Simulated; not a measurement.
# V_C-V_C in C (Fd-3m), charge +2, part 2 of 2

Wanted: the geometry of V_C-V_C at charge +2 in C (Fd-3m), and the states that it brings. We take a cell of 128 host atoms with 2 C taken out.

Plane-wave PAW DFT, PBEsol; relaxation and single points of a defect supercell at fixed charge in a uniform background.

So far: The starting structure; Relaxation, PBEsol.

### 3. Single point

Level of this step: plane-wave PAW DFT, PBEsol; single point of a charged defect supercell on the structure relaxed with PBEsol; PAW set soft_1.

The relaxed structure is kept and the sampling changed to a 2×2×2 shifted mesh. This run also reports how far each state near the gap is spread, and the spin density at the nuclei.

The sampling is now a 2×2×2 shifted mesh.

qp2_M2.point/input.yaml

```yaml
crystal:
  checkpoint: "../qp2_M2.relax.run"
  host: checkpoint
total_charge: 2
basis:
  ecutwfc: 420
  xc_grid: 2
hamiltonian:
  xc: pbesol
  pseudopotentials: { kind: paw, paw: { folder: soft_1 }, xc_functional: pbe }
kpoints:
  mp_grid: { grid: [2, 2, 2], shift: [0.5, 0.5, 0.5] }
magnetization:
  spin_polarized: true
  initial_magnetization: 2
  spin_locking: { lock_magnetization: hard }
scf:
  occupations: { method: fermi_dirac, width: 0.01 }
  max_iter: 60
output:
  forces: true
  eigenvalues: true
  charged_corrections:
    epsilon: 5.87
    static_epsilon: 5.87
    defect_position: [0.40625, 0.53125, 0.53125]
  eigenstates: { localisation: true }
  populations: true
  efg: {}
checkpoint:
  read: "../qp2_M2.relax.run"
  write: "../qp2_M2.point.run"
  compress: false
  write_wavefunctions: false
  write_every: 100000
```

Launch:

```bash
$ dft run input.yaml --threads 4 --pin off --max-ram 15073MiB --backend cpu --events-out ev --progress --plain --runs-dir out
```

Numbers of over 12 decimals in the logs are rounded to 6 here.

The log of the run:

```text
[...]
crystal.checkpoint: the structure is that of <dir>, a `relax` run, at its step 7: its result, under pbesol at a charge of 2 e; 126 atoms read, 0 with a starting moment; crystal.structure_sha256 for this input is
[...]
Crystal: 126 atoms, lattice volume = 718.100 Å³
Basis set: ecut = 420 eV, 14163 PW (Γ), exchange–correlation on 144×144×144 points (8 copies of the dense FFT grid, shifted against one another)
Bands: 378, of which v1, the nominal top of the filled ones, is band 251 counted from 1 (250 counted from 0)
Symmetry: 1 space group operations
[...]
k-points: 4 of 8 (time reversal used)
[...]
Stability of the state it starts from, as read at its close in the collinear treatment: not read negative (Ritz values of 1 − χ₀K, real part plus size of imaginary part, from 0.35 to 1.1, by its mixing steps under no symmetry); [...]
Starting moments: Σ|m| = 2 μB on 126 of 126 sites; this step starts from the density that it was given
[...]
iter 1 solved again at ethr=3.20e-5 eV; its pass at ethr=3.10e-3 eV (dr2=1.61e-1 eV) is discarded
[...]
SCF iter  11: F=-31097.891277 eV  HF=-31097.891277 eV  |F-HF|=2.92e-9  |Δ(HF+E_count)|=  8.88e-10  Δρ=2.95e-7 (↑2.87e-7 ↓2.95e-7)  dr2=4.37e-9  dr2_m=8.53e-11  M=2.000 μB ∫|m|=2.051 μB  ethr=2.42e-12  ⟨swp⟩=3.0  Hψ=5173  notcnv=0
SCF 1 converged in 11 iterations: F = -31097.891277 eV  dr2 = 4.37e-9
[...]
SCF converged after 11 iterations
[...]
Magnetization: 2.0000 μB (252.0000 up, 250.0000 down)
Absolute magnetization: 2.0529 μB (∫|ρ↑−ρ↓|, with the PAW one-centre terms)
[...]
Per-site moments (μB) at R_I (Å): [(0.00464625, 0.633627), (0.00412479, 0.633627), (0.00383076, 0.633841), [... 123 left out ...]
Free energy (F): -31097.891277 eV
[...]
Internal energy: -31097.889790 eV  (E = F + TS)
E sigma→0 (E₀):  -31097.890533 eV
Entropy (-TS):   -0.001487 eV (-0.012 meV/atom)
Fermi energy:    13.280352 (↑ 13.843913, ↓ 12.709243) eV
[...]
--- Forces (eV/Å), atoms counted from 1 ---
  atom   1  C      0.08163984    -0.12031327    -0.11815222
  atom   2  C     -0.08564222     0.10771825     0.10747541
  [... 45 atoms left out ...]
  atom  48  C     -0.11985991     0.19047617     0.00180655
  [... 4 atoms left out ...]
  atom  53  C      0.03056308    -0.12683322    -0.12667237
  atom  54  C      0.02062211     0.20779616    -0.30373448
  [... 4 atoms left out ...]
  atom  59  C     -0.12061467     0.00639344     0.18497445
  atom  60  C      0.02351632    -0.30681551     0.21082495
  [... 16 atoms left out ...]
  atom  77  C     -0.02491831     0.29884729    -0.20570357
  atom  78  C      0.12183456    -0.00508738    -0.18594862
  [... 4 atoms left out ...]
  atom  83  C     -0.01947658    -0.20101681     0.29459959
  atom  84  C     -0.02682923     0.12902408     0.12974102
  [... 4 atoms left out ...]
  atom  89  C      0.12056783    -0.19202085     0.00027045
  [... 37 atoms left out ...]
  max |Σ_I F_I| component: 3.68e-6 eV/Å
--- PAW observables at the nuclei: V_zz in 10²¹ V/m², potentials from the cell's mean, atoms counted from 1 ---
  [... 94 lines on atoms farther from the defect left out ...]
  atom  48  C  V_zz =    +0.714881   η = 0.4208   by run symmetry: allowed
            electrostatic potential = -418.619742 V   contact ρ = 860.121269 e/Å³   contact ρ_s (e/Å³): all electrons +0.005687, valence +0.010503
  [... 8 lines on atoms farther from the defect left out ...]
  atom  53  C  V_zz =    +2.593323   η = 0.0025   by run symmetry: allowed
[...]
atom  54  C  V_zz =    +3.159773   η = 0.0704   by run symmetry: allowed
[...]
atom  59  C  V_zz =    +0.713146   η = 0.4228   by run symmetry: allowed
[...]
atom  60  C  V_zz =    +3.157469   η = 0.0706   by run symmetry: allowed
[...]
atom  77  C  V_zz =    +3.159200   η = 0.0698   by run symmetry: allowed
[...]
atom  78  C  V_zz =    +0.713938   η = 0.4203   by run symmetry: allowed
[...]
atom  83  C  V_zz =    +3.162773   η = 0.0695   by run symmetry: allowed
[...]
atom  84  C  V_zz =    +2.594095   η = 0.0026   by run symmetry: allowed
[...]
atom  89  C  V_zz =    +0.715611   η = 0.4182   by run symmetry: allowed
[...]
--- Charged-cell corrections in eV (Makov–Payne, q = +2.000 e, ε = 5.870) ---
[...]
E_corr1          = +1.582420  (monopole, q²α_M/2εL)
[...]
--- Band table (eV; the first three rows and the last of 8) ---
[...]
[... further k-points left out ...]
--- Löwdin populations: 126 sites ---
  site symbol       q [e]    m [muB]
     0      C      3.9735     0.0071
     1      C      3.9739     0.0062
  [... 45 atoms left out ...]
    47      C      3.9649     0.0027
  [... 4 atoms left out ...]
    52      C      3.9684     0.3079
    53      C      3.9574     0.1392
  [... 4 atoms left out ...]
    58      C      3.9649     0.0027
    59      C      3.9575     0.1392
  [... 16 atoms left out ...]
    76      C      3.9573     0.1397
    77      C      3.9649     0.0027
  [... 4 atoms left out ...]
    82      C      3.9571     0.1396
    83      C      3.9685     0.3072
  [... 4 atoms left out ...]
    88      C      3.9649     0.0027
  [... 37 atoms left out ...]
  spilling = 0.003485 (of n_electrons = 502.000000)
```

Wall time 4 min (4 threads of Arm Neoverse V2, shared host); peak memory 5.5 GiB; 15 min of CPU time.

The column dr2 measures how far the density is from self-consistency, as an energy; F and HF (Harris–Foulkes) agree once it is small.

Under PBEsol at a 2×2×2 shifted mesh the largest force component on this structure is 0.31 eV/Å, so it isn't at rest in these settings.

States next to the filling edge at the first k-point, on the run's own zero (eigenstates.tsv). The participation number counts the atoms that a state is spread over, of 126; bands count from 0.

```csv
spin,band,energy (eV),occupation,participation,largest share on,share
down,244,11.674,1.00,63.4,C60,0.04
down,245,11.812,1.00,109.8,C2,0.02
down,246,11.904,1.00,87.0,C77,0.03
down,247,12.165,1.00,84.2,C84,0.04
down,248,12.299,1.00,46.4,C77,0.06
down,249,12.672,0.98,107.2,C54,0.01
down,250,13.003,0.00,120.9,C84,0.01
down,251,14.273,0.00,9.6,C53,0.22
down,252,14.299,0.00,11.7,C60,0.14
down,253,14.942,0.00,10.0,C53,0.21
down,254,15.149,0.00,11.1,C60,0.15
up,246,11.788,1.00,108.8,C2,0.02
up,247,12.018,1.00,81.7,C84,0.05
up,248,12.202,1.00,103.6,C77,0.02
up,249,12.633,1.00,104.4,C83,0.02
up,250,12.956,1.00,118.7,C84,0.02
up,251,13.733,1.00,11.5,C53,0.19
up,252,14.008,0.00,12.1,C77,0.14
up,253,14.395,0.00,11.5,C84,0.19
up,254,14.848,0.00,11.7,C54,0.14
up,255,17.822,0.00,102.3,C76,0.01
up,256,17.864,0.00,121.5,C43,0.01
```

Under PBEsol at the first k-point of a 2×2×2 shifted mesh, the highest filled state is spin up, spread over 11 of 126 atoms, and the lowest empty one, 0.73 eV below it, is spin down, spread over 121 of 126 atoms.

Valence electrons by atom (Löwdin), nearest atoms first, with the excess over far atoms of the same element, which can also hold differences between inequivalent host sites (the log counts sites from 0):

```csv
atom,distance from the centre (Å),electrons,excess
C77,2.03,3.957,-0.015
C83,2.03,3.957,-0.016
C54,2.03,3.957,-0.015
C60,2.03,3.958,-0.015
C84,2.05,3.969,-0.004
C53,2.05,3.968,-0.004
C78,2.57,3.965,-0.008
C48,2.57,3.965,-0.008
```

The largest moments in the atoms' spheres: C53 0.13, C84 0.13, C77 0.06, C83 0.06, C60 0.06, C54 0.06 μB.

Contact couplings A = (2/3) μ0 ge μB gN μN ρs / (2S h), for each element's most abundant magnetic isotope:

```csv
atom,isotope,distance from the centre (Å),contact spin density (e/Å³),A (MHz)
C53,13C,2.05,0.510,42.5
C84,13C,2.05,0.510,42.4
C60,13C,2.03,0.264,22.0
C77,13C,2.03,0.263,21.9
C54,13C,2.03,0.263,21.9
C83,13C,2.03,0.263,21.9
C21,13C,4.43,0.0871,7.3
C116,13C,4.43,0.0869,7.2
C45,13C,4.06,0.0778,6.5
C51,13C,4.06,0.0777,6.5
```

From the caveats of place-levels on the PBEsol run of this state at a 2×2×2 shifted mesh, each cut to its opening words:

- charge +2 (2 μB): it parts from the run at its places by a charge that spreads by about 2 Å along one vector (1.4 Å or more is wide), by its potential at epsilon 5.87, taken for [...]
- charge +2 (2 μB): its moments are held at its close (magnetization.spin_locking), by a field of 0.567 eV a Bohr magneton, and its energy and levels are of the state that this [...]

### 4. Summary of results

```
charge                                                                 : +2
total moment                                                           : 2.00 μB, locked in the input
energy over the lowest state of this charge, uncorrected               : 1.08 eV
energy gained in the first finished relaxation of this state as set up : 7.62 eV, from the randomly displaced start
largest displacement from the ideal sites                              : 0.12 Å
atoms nearest to the centre                                            : C 2.03, C 2.03, C 2.03, C 2.03, C 2.05, C 2.05 Å
highest filled state at the first k-point                              : spin up, spread over 11 of 126 atoms
lowest empty state at the first k-point                                : 0.73 eV below it, spin down, spread over 121 of 126 atoms
```

What this shows: At charge +2 the cell relaxes by 7.62 eV from its start (a figure that depends in part on that start) in its first finished relaxation; after the last one (PBEsol) atoms stand up to 0.12 Å from the ideal sites; at the first k-point the highest filled state is spread over 11 of 126 atoms and the lowest empty one lies 0.73 eV below it. place-levels (PBEsol) holds charge +2 at 0 μB (lowest) and 2 μB (0.96 eV over the lowest), and puts (+2/+1) at 0.00 eV (with band filling) above the valence top, with a gap of 4.02 eV. Another run of this charge, with another spin or start, lies 1.08 eV lower under PBEsol at a 2×2×2 shifted mesh, so this is not the ground state. The energy fell by 7.619 eV from the randomly displaced start; against the sites as typed, C53 ends farthest off, by 0.12 Å, once the mean shift is taken out. Under PBEsol the spin or a carrier reads as spread out; as far as it is, those hyperfine couplings shrink as the cell grows and aren't those of a centre alone. Keep in mind: PBEsol makes the gap too small and tends to spread out bound carriers; force components of up to 0.31 eV/Å remain in a run at the final settings.

[Logs are printed without paths, hosts, clocks, repeated set-up lines and the standing remarks that a program may print on its own settings, such as how far it seeks lower states.]

[Hosts, paths, dates, database ids (printed as entryN), source tags and the programs' standing remarks are cut or masked in the printed files.]

[A defect's name tells the site on which it was built; relaxed atoms can leave that site.]

[For some hosts the program warned that the k-mesh of the response run may be too coarse for force constants and the static dielectric constant; such warnings are not shown here.]
